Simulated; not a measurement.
**SnO2 (P4_2/mnm): Ga_Sn, q = 0**

Aim: the structure, spin and electronic states of Ga_Sn in SnO2 (P4_2/mnm) with charge 0. The model is a cell of 72 host atoms with 1 Sn taken out and 1 Ga put in.

Method: plane-wave PAW DFT, r2SCAN; relaxation and single points of a defect supercell.

### 1. Starting point

The cell holds 72 atoms: 23 Sn, 48 O and 1 Ga. Its edges and angles: a = 9.516 Å, b = 9.516 Å, c = 9.602 Å, α = 90.0°, β = 90.0°, γ = 90.0°. It derives from SnO2 (space group P4_2/mnm). Nearest the centre at fractional (0.500, 0.500, 0.667): Ga68 at 0.00 Å, O71 at 2.06 Å, O18 at 2.06 Å, O28 at 2.07 Å, O45 at 2.07 Å, O34 at 2.07 Å, O51 at 2.07 Å, Sn62 at 3.20 Å.

Coordinates:

```xyz
72
Lattice="9.5155 0.0000 0.0000 0.0000 9.5155 0.0000 0.0000 0.0000 9.6020" Properties=species:S:1:pos:R:3 pbc="T T T"
Sn    2.3789    2.3789    1.6003
Sn    0.0000    0.0000    0.0000
O     0.9233    3.8345    1.6003
O     3.8345    0.9233    1.6003
O     1.4556    1.4556    0.0000
O     3.3022    3.3022    0.0000
Sn    2.3789    2.3789    4.8010
Sn    0.0000    0.0000    3.2007
O     0.9233    3.8345    4.8010
O     3.8345    0.9233    4.8010
O     1.4556    1.4556    3.2007
O     3.3022    3.3022    3.2007
Sn    2.3789    2.3789    8.0017
Sn    0.0000    0.0000    6.4014
O     0.9233    3.8345    8.0017
O     3.8345    0.9233    8.0017
O     1.4556    1.4556    6.4014
O     3.3022    3.3022    6.4014
Sn    2.3789    7.1366    1.6003
Sn    0.0000    4.7578    0.0000
O     0.9233    8.5922    1.6003
O     3.8345    5.6810    1.6003
O     1.4556    6.2134    0.0000
O     3.3022    8.0599    0.0000
Sn    2.3789    7.1366    4.8010
Sn    0.0000    4.7578    3.2007
O     0.9233    8.5922    4.8010
O     3.8345    5.6810    4.8010
O     1.4556    6.2134    3.2007
O     3.3022    8.0599    3.2007
Sn    2.3789    7.1366    8.0017
Sn    0.0000    4.7578    6.4014
O     0.9233    8.5922    8.0017
O     3.8345    5.6810    8.0017
O     1.4556    6.2134    6.4014
O     3.3022    8.0599    6.4014
Sn    7.1366    2.3789    1.6003
Sn    4.7578    0.0000    0.0000
O     5.6810    3.8345    1.6003
O     8.5922    0.9233    1.6003
O     6.2134    1.4556    0.0000
O     8.0599    3.3022    0.0000
Sn    7.1366    2.3789    4.8010
Sn    4.7578    0.0000    3.2007
O     5.6810    3.8345    4.8010
O     8.5922    0.9233    4.8010
O     6.2134    1.4556    3.2007
O     8.0599    3.3022    3.2007
Sn    7.1366    2.3789    8.0017
Sn    4.7578    0.0000    6.4014
O     5.6810    3.8345    8.0017
O     8.5922    0.9233    8.0017
O     6.2134    1.4556    6.4014
O     8.0599    3.3022    6.4014
Sn    7.1366    7.1366    1.6003
Sn    4.7578    4.7578    0.0000
O     5.6810    8.5922    1.6003
O     8.5922    5.6810    1.6003
O     6.2134    6.2134    0.0000
O     8.0599    8.0599    0.0000
Sn    7.1366    7.1366    4.8010
Sn    4.7578    4.7578    3.2007
O     5.6810    8.5922    4.8010
O     8.5922    5.6810    4.8010
O     6.2134    6.2134    3.2007
O     8.0599    8.0599    3.2007
Sn    7.1366    7.1366    8.0017
Ga    4.7578    4.7578    6.4014
O     5.6810    8.5922    8.0017
O     8.5922    5.6810    8.0017
O     6.2134    6.2134    6.4014
O     8.0599    8.0599    6.4014
```

Screening for the image-charge correction: ε∞ = (4.60, 4.60, 4.91), ε0 = (13.48, 13.48, 10.42), from a response run on this crystal (DFPT, PBEsol) at that run's own cell.

The cell's shortest repeat is 9.5 Å.

The total moment is held at 1 μB.

### 2. Geometry, r2SCAN

Each atom starts 0.05 Å or so off its site in a random direction: a symmetric start keeps its symmetry, and would miss off-centre moves and Jahn–Teller distortions. Forces are taken at one point at (¼, ¼, ¼). The electron count is odd, so at least one spin is unpaired; this run locks the moment at 1 μB.

The input, q0_M1.relax/input.yaml:

```yaml
crystal:
  lattice:
    - [4.75775154, 0.0, 0.0]
    - [0.0, 4.75775154, 0.0]
    - [0.0, 0.0, 3.20068146]
  atoms:
    - { symbol: Sn, position: [0.5, 0.5, 0.5] }
    - { symbol: Sn, position: [0.0, 0.0, 0.0] }
    - { symbol: O, position: [0.19405723, 0.80594277, 0.5] }
    - { symbol: O, position: [0.80594277, 0.19405723, 0.5] }
    - { symbol: O, position: [0.30594277, 0.30594277, 0.0] }
    - { symbol: O, position: [0.69405723, 0.69405723, 0.0] }
  supercell: [2, 2, 3]
  defects: [{ substitution: { at: 67, symbol: Ga } }]
basis:
  ecutwfc: 500
  xc_grid: 2
hamiltonian:
  xc: r2scan
  pseudopotentials: { kind: paw, paw: { folder: soft_1 } }
kpoints:
  mp_grid: { grid: [1, 1, 1], shift: [0.25, 0.25, 0.25] }
magnetization:
  spin_polarized: true
  initial_magnetization: 1
  spin_locking: { lock_magnetization: hard }
scf:
  occupations: { method: fixed }
  max_iter: 80
output:
  forces: true
  charged_corrections: { epsilon: [4.6, 4.6, 4.91], static_epsilon: [13.48, 13.48, 10.42] }
relax:
  f_tol: 0.02
  max_steps: 80
  random_displacement: { amplitude: 0.05, seed: 8777 }
checkpoint:
  write: "../q0_M1.relax.run"
  compress: false
  write_wavefunctions: true
  write_every: 100000
```

The run is started by

```bash
> dft run input.yaml --threads 8 --pin off --max-ram 15073MiB --backend cpu --events-out ev --progress --plain --runs-dir out
```

Numbers of over 12 decimals in the logs are rounded to 6 here.

The program printed:

```text
[... repeated set-up lines and file paths are left out, and long positions are rounded to six places ...]
Warning: This run holds its total moment fixed (magnetization.spin_locking.lock_magnetization: hard) and mixes its density by anderson or broyden (scf.mixing.algorithm, typed or taken by auto). [...]
Engine: dft, aarch64-unknown-linux-gnu
Pseudopotentials: kind: paw
Pseudopotential: Sn, paw, valence charge 14, recommended cutoff 500 eV (meta_gga), soft_1/Sn.paw
Pseudopotential: O, paw, valence charge 6, recommended cutoff 500 eV (meta_gga), soft_1/O.paw
Pseudopotential: Ga, paw, valence charge 13, recommended cutoff 500 eV (meta_gga), soft_1/Ga.paw
Functional definition: r2SCAN
  parameter k0 = 0.174
  parameter k1 = 0.065
  parameter a1 = 4.9479
  exchange = r2scan_x(k0 = k0, k1 = k1, a1 = a1)
  correlation = r2scan_c
Crystal: 72 atoms, lattice volume = 869.415 Å³
Basis set: ecut = 500 eV, 22119 PW (Γ), exchange–correlation on 144×144×144 points (8 copies of the dense FFT grid, shifted against one another)
Bands: 384, of which v1, the nominal top of the filled ones, is band 312 counted from 1 (311 counted from 0)
Symmetry: 1 space group operations
k-points: 1
Non-local potential: Sn, projectors of the file, l = 0: 2, l = 1: 2, l = 2: 2, l = 3: 1
Non-local potential: O, projectors of the file, l = 0: 2, l = 1: 2, l = 2: 1
Non-local potential: Ga, projectors of the file, l = 0: 2, l = 1: 2, l = 2: 3, l = 3: 1
PAW form: soft (Blöchl's): semilocal exchange-correlation on the pseudo side does not see the compensation charge
PAW frozen core: Sn, regenerated for the run's functional (the file was generated under x = pbe(κ = 0.804, μ = 0.219515), c = pbe(β = 0.066725))
PAW frozen core: O, regenerated for the run's functional (the file was generated under x = pbe(κ = 0.804, μ = 0.219515), c = pbe(β = 0.066725))
PAW frozen core: Ga, regenerated for the run's functional (the file was generated under x = pbe(κ = 0.804, μ = 0.219515), c = pbe(β = 0.066725))
PAW one-centre angular grid: Sn, 590 points (default); XC on 160 Gauss nodes
PAW one-centre angular grid: O, 302 points (default); XC on 160 Gauss nodes
PAW one-centre angular grid: Ga, 590 points (default); XC on 160 Gauss nodes
Initial density: superposition of atomic densities (chi_scale 0.1, normalization cell, long waves kept (reshape's long-wave potential 0.05 eV rms))
Starting moments: Σ|m| = 1 μB on 72 of 72 sites
Initial wavefunctions: pseudopotential atomic-orbital guess
Functional: x = r2scan, c = r2scan; τ floored in thin density (d = 2e-4 eV/Å³)
SCF iter   1: F=—  HF=-169981.743389 eV  |F-HF|=—  |Δ(HF+E_count)|=         —  Δρ=4.21e-2 (↑4.21e-2 ↓4.17e-2)  dr2=4.71e1  dr2_τ=1.47e0  dr2_m=7.39e-2  M=1.000 μB ∫|m|=1.061 μB  β_m=1.20  ethr=3.10e-3  ⟨swp⟩=4.0  Hψ=2447  notcnv=0  defer=138
preconditioner: auto → Resta (q_TF=auto, 2.581 Å⁻¹)  ε∞=3.3  [insulator: Δε(μ)=0.231 eV  Ē_g=20.944 eV  n_scr=250 (ndim 8)  ℏωp=31.4 eV  f_vac=0.000  ε∞_Penn≈3.3]
spin=Collinear: Resta preconditioning applied to the charge; magnetization (m = ρ↑ − ρ↓) channel mixes plain (no charge-response kernel on spin).
SCF iter   2: F=—  HF=-169978.117364 eV  |F-HF|=—  |Δ(HF+E_count)|=    3.63e0  Δρ=2.74e-2 (↑2.74e-2 ↓2.74e-2)  dr2=1.80e1  dr2_τ=1.24e-1  dr2_m=5.60e-3  M=1.000 μB ∫|m|=1.187 μB  β_m=1.20  ethr=3.10e-3  ⟨swp⟩=3.0  Hψ=1347  notcnv=0  defer=139  κ⁻¹=1.0e0(r=1)
SCF iter   3: F=—  HF=-169978.380381 eV  |F-HF|=—  |Δ(HF+E_count)|=   2.63e-1  Δρ=1.38e-2 (↑1.36e-2 ↓1.38e-2)  dr2=3.28e0  dr2_τ=4.65e-2  dr2_m=9.58e-3  M=1.000 μB ∫|m|=1.192 μB  β_m=1.20  ethr=2.89e-3  ⟨swp⟩=3.0  Hψ=1261  notcnv=0  defer=139  κ⁻¹=9.1e-2(r=2)
SCF iter   4: F=—  HF=-169978.634838 eV  |F-HF|=—  |Δ(HF+E_count)|=   2.54e-1  Δρ=6.78e-3 (↑6.68e-3 ↓6.78e-3)  dr2=6.52e-1  dr2_τ=1.81e-2  dr2_m=1.08e-2  M=1.000 μB ∫|m|=1.190 μB  β_m=1.20  ethr=5.27e-4  ⟨swp⟩=3.0  Hψ=1259  notcnv=0  defer=141  κ⁻¹=2.6e-2(r=3)
SCF iter   5: F=—  HF=-169978.721823 eV  |F-HF|=—  |Δ(HF+E_count)|=   8.70e-2  Δρ=2.87e-3 (↑2.41e-3 ↓2.87e-3)  dr2=1.51e-1  dr2_τ=3.14e-3  dr2_m=3.09e-3  M=1.000 μB ∫|m|=1.189 μB  β_m=1.20  ethr=1.05e-4  ⟨swp⟩=2.0  Hψ=927  notcnv=0  defer=141  κ⁻¹=4.4e-3(r=4)
SCF iter   6: F=—  HF=-169978.751539 eV  |F-HF|=—  |Δ(HF+E_count)|=   2.97e-2  Δρ=2.77e-3 (↑1.24e-3 ↓2.77e-3)  dr2=8.25e-2  dr2_τ=2.82e-3  dr2_m=1.46e-2  M=1.000 μB ∫|m|=1.189 μB  β_m=1.20  ethr=2.42e-5  ⟨swp⟩=2.5  Hψ=976  notcnv=0  defer=141  κ⁻¹=2.1e-3(r=5)
SCF iter   7: F=—  HF=-169978.759102 eV  |F-HF|=—  |Δ(HF+E_count)|=   7.56e-3  Δρ=8.37e-4 (↑8.30e-4 ↓8.37e-4)  dr2=1.21e-2  dr2_τ=2.67e-4  dr2_m=8.90e-5  M=1.000 μB ∫|m|=1.187 μB  β_m=1.20  ethr=1.32e-5  ⟨swp⟩=2.5  Hψ=1102  notcnv=0  defer=141  κ⁻¹=1.8e-4(r=6)
SCF iter   8: F=—  HF=-169978.766103 eV  |F-HF|=—  |Δ(HF+E_count)|=   7.00e-3  Δρ=7.46e-4 (↑3.99e-4 ↓7.46e-4)  dr2=6.89e-3  dr2_τ=1.76e-4  dr2_m=7.90e-4  M=1.000 μB ∫|m|=1.188 μB  β_m=1.20  ethr=1.94e-6  ⟨swp⟩=3.0  Hψ=1259  notcnv=0  defer=141  κ⁻¹=9.7e-5(r=7)
SCF iter   9: F=—  HF=-169978.768230 eV  |F-HF|=—  |Δ(HF+E_count)|=   2.13e-3  Δρ=2.75e-4 (↑2.34e-4 ↓2.75e-4)  dr2=1.18e-3  dr2_τ=2.47e-5  dr2_m=3.14e-5  M=1.000 μB ∫|m|=1.188 μB  β_m=1.20  ethr=1.11e-6  ⟨swp⟩=2.0  Hψ=1013  notcnv=0  defer=138  κ⁻¹=4.1e-5(r=8)
SCF iter  10: F=—  HF=-169978.768541 eV  |F-HF|=—  |Δ(HF+E_count)|=   3.10e-4  Δρ=1.27e-4 (↑9.46e-5 ↓1.27e-4)  dr2=2.47e-4  dr2_τ=5.25e-6  dr2_m=2.00e-5  M=1.000 μB ∫|m|=1.188 μB  β_m=1.20  ethr=1.89e-7  ⟨swp⟩=2.0  Hψ=939  notcnv=0  defer=141  κ⁻¹=2.4e-5(r=8)
SCF iter  11: F=—  HF=-169978.768540 eV  |F-HF|=—  |Δ(HF+E_count)|=   6.06e-7  Δρ=6.07e-5 (↑5.72e-5 ↓6.07e-5)  dr2=8.57e-5  dr2_τ=1.12e-6  dr2_m=6.45e-7  M=1.000 μB ∫|m|=1.188 μB  β_m=1.20  ethr=3.97e-8  ⟨swp⟩=2.0  Hψ=818  notcnv=0  defer=141  κ⁻¹=2.6e-5(r=8)
SCF iter  12: F=—  HF=-169978.768544 eV  |F-HF|=—  |Δ(HF+E_count)|=   3.75e-6  Δρ=4.70e-5 (↑2.27e-5 ↓4.70e-5)  dr2=3.40e-5  dr2_τ=6.68e-7  dr2_m=3.40e-6  M=1.000 μB ∫|m|=1.188 μB  β_m=1.20  ethr=1.38e-8  ⟨swp⟩=2.0  Hψ=1255  notcnv=0  defer=141  κ⁻¹=2.9e-5(r=8)
SCF iter  13: F=—  HF=-169978.768547 eV  |F-HF|=—  |Δ(HF+E_count)|=   3.50e-6  Δρ=1.81e-5 (↑1.46e-5 ↓1.81e-5)  dr2=5.44e-6  dr2_τ=1.38e-7  dr2_m=3.15e-7  M=1.000 μB ∫|m|=1.188 μB  β_m=1.20  ethr=1.61e-9  ⟨swp⟩=2.0  Hψ=2143  notcnv=0  κ⁻¹=2.6e-5(r=8)
SCF iter  14: F=—  HF=-169978.768552 eV  |F-HF|=—  |Δ(HF+E_count)|=   5.03e-6  Δρ=1.30e-5 (↑1.01e-5 ↓1.30e-5)  dr2=2.29e-6  dr2_τ=4.68e-8  dr2_m=1.32e-7  M=1.000 μB ∫|m|=1.188 μB  β_m=1.20  ethr=8.73e-10  ⟨swp⟩=3.0  Hψ=1827  notcnv=0  κ⁻¹=9.3e-6(r=8)
[...]
SCF iter   3: F=—  HF=-169980.429206 eV  |F-HF|=—  |Δ(HF+E_count)|=   1.91e-5  Δρ=1.10e-4 (↑9.50e-5 ↓1.10e-4)  dr2=1.46e-4  dr2_τ=2.62e-6  dr2_m=7.09e-6  M=1.000 μB ∫|m|=1.190 μB  β_m=1.20  ethr=5.24e-8  ⟨swp⟩=2.0  Hψ=932  notcnv=0  defer=136  κ⁻¹=8.4e-2(r=2)
SCF iter   4: F=—  HF=-169980.429204 eV  |F-HF|=—  |Δ(HF+E_count)|=   2.20e-6  Δρ=6.71e-5 (↑6.61e-5 ↓6.71e-5)  dr2=5.72e-5  dr2_τ=7.58e-7  dr2_m=7.03e-7  M=1.000 μB ∫|m|=1.190 μB  β_m=1.20  ethr=2.35e-8  ⟨swp⟩=2.0  Hψ=972  notcnv=0  defer=136  κ⁻¹=2.2e-2(r=3)
SCF iter   5: F=—  HF=-169980.430292 eV  |F-HF|=—  |Δ(HF+E_count)|=   1.09e-3  Δρ=4.14e-5 (↑2.15e-5 ↓4.14e-5)  dr2=2.33e-5  dr2_τ=4.67e-7  dr2_m=2.26e-6  M=1.000 μB ∫|m|=1.190 μB  β_m=1.20  ethr=9.18e-9  ⟨swp⟩=2.0  Hψ=1069  notcnv=0  defer=136  κ⁻¹=2.9e-3(r=4)
SCF iter   6: F=—  HF=-169980.430295 eV  |F-HF|=—  |Δ(HF+E_count)|=   3.53e-6  Δρ=1.04e-5 (↑1.01e-5 ↓1.04e-5)  dr2=3.08e-6  dr2_τ=2.77e-8  dr2_m=1.59e-8  M=1.000 μB ∫|m|=1.190 μB  β_m=1.20  ethr=3.75e-9  ⟨swp⟩=2.0  Hψ=965  notcnv=0  defer=136  κ⁻¹=1.6e-4(r=5)
SCF iter   7: F=—  HF=-169980.430296 eV  |F-HF|=—  |Δ(HF+E_count)|=   1.34e-6  Δρ=4.34e-6 (↑4.00e-6 ↓4.34e-6)  dr2=4.36e-7  dr2_τ=9.75e-9  dr2_m=2.49e-8  M=1.000 μB ∫|m|=1.190 μB  β_m=1.20  ethr=4.94e-10  ⟨swp⟩=2.0  Hψ=929  notcnv=0  defer=136  κ⁻¹=1.0e-4(r=6)
SCF iter   8: F=—  HF=-169980.430297 eV  |F-HF|=—  |Δ(HF+E_count)|=   8.13e-8  Δρ=2.39e-6 (↑1.64e-6 ↓2.39e-6)  dr2=1.08e-7  dr2_τ=1.63e-9  dr2_m=5.00e-9  M=1.000 μB ∫|m|=1.190 μB  β_m=1.20  ethr=7.00e-11  ⟨swp⟩=2.0  Hψ=1157  notcnv=0  defer=136  κ⁻¹=3.0e-5(r=7)
SCF iter   9: F=—  HF=-169980.430297 eV  |F-HF|=—  |Δ(HF+E_count)|=   2.30e-8  Δρ=1.25e-6 (↑1.15e-6 ↓1.25e-6)  dr2=3.13e-8  dr2_τ=4.57e-10  dr2_m=1.08e-9  M=1.000 μB ∫|m|=1.190 μB  β_m=1.20  ethr=1.61e-11  ⟨swp⟩=3.0  Hψ=1710  notcnv=0  κ⁻¹=9.3e-6(r=8)
SCF iter  10: F=-169980.430297 eV  HF=-169980.430297 eV  |F-HF|=1.43e-8  |Δ(HF+E_count)|=   2.31e-8  Δρ=7.67e-7 (↑6.94e-7 ↓7.67e-7)  dr2=1.24e-8  dr2_τ=1.65e-10  dr2_m=1.70e-10  M=1.000 μB ∫|m|=1.190 μB  ethr=5.02e-12  ⟨swp⟩=3.0  Hψ=1425  notcnv=0
SCF 5 converged in 10 iterations: F = -169980.430297 eV  dr2 = 1.24e-8
relax step   5: F+E_penalty+E_count = -169980.43029662 eV  Δ(F+E_penalty+E_count) = -4.443e-4 eV  max|allowed force component| = 3.981e-3 eV/Å  Δτ_max = 0.0047 Å  (10 SCF iters, accepted)
NSCF: frozen V_eff on 1 k-points
the band table was solved once a step of the walk had ended and its energy, with any forces and stress, was formed, with the checks that follow a solve (3330 applications of the Hamiltonian). They found nothing against the state; [...]
iter 1 solved again at ethr=1.99e-12 eV; its pass at ethr=3.10e-3 eV (dr2=1.24e-8 eV) is discarded
SCF iter   1: F=—  HF=-169980.430297 eV  |F-HF|=—  |Δ(HF+E_count)|=         —  Δρ=7.65e-7 (↑6.91e-7 ↓7.65e-7)  dr2=1.23e-8  dr2_τ=1.66e-10  dr2_m=1.72e-10  M=1.000 μB ∫|m|=1.190 μB  β_m=1.20  ethr=1.99e-12  ⟨swp⟩=3.0  Hψ=2840  notcnv=0
SCF iter   2: F=-169980.430297 eV  HF=-169980.430297 eV  |F-HF|=8.91e-9  |Δ(HF+E_count)|=   8.21e-9  Δρ=5.30e-7 (↑5.30e-7 ↓5.25e-7)  dr2=6.42e-9  dr2_τ=8.15e-11  dr2_m=2.98e-11  M=1.000 μB ∫|m|=1.190 μB  ethr=1.97e-12  ⟨swp⟩=2.0  Hψ=1399  notcnv=0
SCF 6 converged in 2 iterations: F = -169980.430297 eV  dr2 = 6.42e-9
NSCF: frozen V_eff on 1 k-points
the band table was solved once a step of the walk had ended and its energy, with any forces and stress, was formed, with the checks that follow a solve (2431 applications of the Hamiltonian). They found nothing against the state; [...]
SCF converged after 2 iterations
Stability not checked: this state was not tested for a lower state beside it, because the mixer in use, unlike msr1, does not test its closes by its own steps (another_mixer; see scf.mixing.algorithm and scf.lower_state_search)
Magnetization: 1.0000 μB (312.0000 up, 311.0000 down)
Absolute magnetization: 1.1899 μB (∫|ρ↑−ρ↓|, with the PAW one-centre terms)
Spin contamination: 0.0015 ħ² per cell (⟨S²⟩ above its minimum at these occupations)
Per-site moments (μB) at R_I (Å): [(-0.00043658, 0.849442), (-0.000297566, 0.851446), (0.00903252, 0.849442), [... 69 left out ...]
Free energy (F): -169980.430297 eV
Harris-Foulkes:  -169980.430297 eV  (|F-HF|=8.91e-9)
Internal energy: -169980.430297 eV  (E = F + TS)
E sigma→0 (E₀):  -169980.430297 eV
Fermi energy:    8.554198 (↑ 8.554198, ↓ 8.455597) eV
--- Per-component energies (eV) ---
  E_band       = -1966.480790
  E_kinetic    = 12183.477445
  E_local      = -38762.791930  (includes V_loc(G=0)·N_el)
  E_nonlocal   = 5745.199876
  E_hartree    = 17880.548091
  E_xc         = -6091.138987
  E_vxc        = -6875.751371  (∫ρ·V_xc dr)
  E_paw        = -111138.301095  (= ΣΔE_a)
  E_vpaw       = -10448.878533  (= ΣTr[D̂ρ^β])
  E_aug_tail   = 0.014638  (compensation charges beyond the density's cutoff)
  E_vtau       = 431.152843  (kinetic-family band-sum trace: ∫τ·v_τ [+ j·A + Jᵃ·Aᵃ] dr)
  E_ewald      = -49812.164482
  E_core_change = 14.726148  (= ΣΔE_core)
  E_smearing   = -0.000000  (= −TS)
  E_closure    = -0.000000  (closes the sum)
  Σ components = -169980.430297   (vs F -169980.430297, Δ=0.00e0)
--- Forces (eV/Å), atoms counted from 1 ---
  atom   1  Sn     0.00036541    -0.00097071     0.00397055
  atom   2  Sn    -0.00045751    -0.00079839     0.00172977
  [... 15 atoms left out ...]
  atom  18  O      0.00017026     0.00103898     0.00193235
  [... 9 atoms left out ...]
  atom  28  O      0.00112217     0.00080051     0.00019383
  [... 5 atoms left out ...]
  atom  34  O      0.00066541     0.00040888    -0.00065355
  [... 10 atoms left out ...]
  atom  45  O      0.00038379     0.00041883     0.00019098
  [... 5 atoms left out ...]
  atom  51  O     -0.00032280     0.00021898    -0.00063547
  [... 1 atom left out ...]
  atom  53  O     -0.00081456    -0.00030643    -0.00026943
  [... 2 atoms left out ...]
  atom  56  Sn     0.00223929     0.00138552    -0.00036024
  [... 5 atoms left out ...]
  atom  62  Sn    -0.00290919    -0.00119717    -0.00146890
  [... 5 atoms left out ...]
  atom  68  Ga     0.00014801     0.00051650    -0.00012677
  [... 2 atoms left out ...]
  atom  71  O     -0.00033784    -0.00015633    -0.00079598
  [... 1 atom left out ...]
  max |Σ_I F_I| component: 7.77e-4 eV/Å
--- Band table (eV) ---
  k-point 0 ↑: bands = ["-12.9112", "-12.8890", "-12.8014", "-12.8004", [... 376 left out ...] "20.6921", "20.7356", "20.8032", "20.8501"]
  k-point 0 ↓: bands = ["-12.9065", "-12.8840", "-12.7970", "-12.7961", [... 376 left out ...] "20.6987", "20.7452", "20.8149", "20.8596"]
--- Relaxed structure (5 steps of the walk, 5 accepted, 0 SCFs on fresh bases) ---
  F+E_penalty+E_count = -169980.43029662 eV   max|allowed force component| = 3.981e-3 eV/Å
  atoms:
    - { symbol: Sn, position: [0.249327, 0.249730, 0.167050] }
    - { symbol: Sn, position: [-4.3433163814505576e-5, 0.000368, -0.000354] }
    [... 15 atoms left out ...]
    - { symbol: O, position: [0.350964, 0.351338, 0.667056] }
    [... 9 atoms left out ...]
    - { symbol: O, position: [0.404559, 0.595591, 0.505778] }
    [... 5 atoms left out ...]
    - { symbol: O, position: [0.404698, 0.595724, 0.828279] }
    [... 10 atoms left out ...]
    - { symbol: O, position: [0.595196, 0.404997, 0.505781] }
    [... 5 atoms left out ...]
    - { symbol: O, position: [0.595327, 0.405129, 0.828283] }
    [... 1 atom left out ...]
    - { symbol: O, position: [0.654018, 0.151476, 0.667033] }
    [... 2 atoms left out ...]
    - { symbol: Sn, position: [0.500021, 0.500447, -0.003171] }
    [... 5 atoms left out ...]
    - { symbol: Sn, position: [0.499881, 0.500289, 0.337237] }
    [... 5 atoms left out ...]
    - { symbol: Ga, position: [0.499943, 0.500354, 0.667032] }
    [... 2 atoms left out ...]
    - { symbol: O, position: [0.648951, 0.649365, 0.666988] }
    [... 1 atom left out ...]
```

Run time: 3.6 min. Hardware: 8 threads of Arm Neoverse V2, shared host; peak memory 5 GiB.

Step by step:

```
step  energy less that of the first step (eV)  largest force component (eV/Å)
   1                                   0.0000                          2.6150
   2                                  -1.4022                          0.7451
   3                                  -1.6584                          0.0750
   4                                  -1.6613                          0.0262
   5                                  -1.6617                          0.0040
```

The atoms that moved most (Å, from the sites as typed, ahead of the random displacement, the mean shift of all atoms taken out):

```
atom      dx      dy      dz  length
 O45  -0.017   0.016   0.052   0.057
 O28   0.015  -0.017   0.052   0.057
 O34   0.017  -0.016  -0.052   0.057
 O51  -0.016   0.017  -0.052   0.057
 O71  -0.038  -0.038   0.000   0.054
 O18   0.038   0.037   0.000   0.053
Sn67  -0.023  -0.023  -0.013   0.035
Sn61  -0.023  -0.023   0.013   0.035
```

The largest force component ends at 0.0040 eV/Å, within the tolerance of 0.02 eV/Å. The energy fell by 1.66 eV, counted from the randomly displaced start.

Neighbours of Ga68 at the end:

```
atom  distance (Å)
 O18         2.005
 O71         2.005
 O34         2.011
 O51         2.011
 O45         2.011
 O28         2.011
Sn62         3.167
Sn56         3.167
```

(Part 1 of 2 ends here.)

[Logs are printed without paths, hosts, clocks, repeated set-up lines and the standing remarks that a program may print on its own settings, such as how far it seeks lower states.]

[Hosts, paths, dates, database ids (printed as entryN), source tags and the programs' standing remarks are cut or masked in the printed files.]

[A defect's name tells the site on which it was built; relaxed atoms can leave that site.]

[For some hosts the program warned that the k-mesh of the response run may be too coarse for force constants and the static dielectric constant; such warnings are not shown here.]
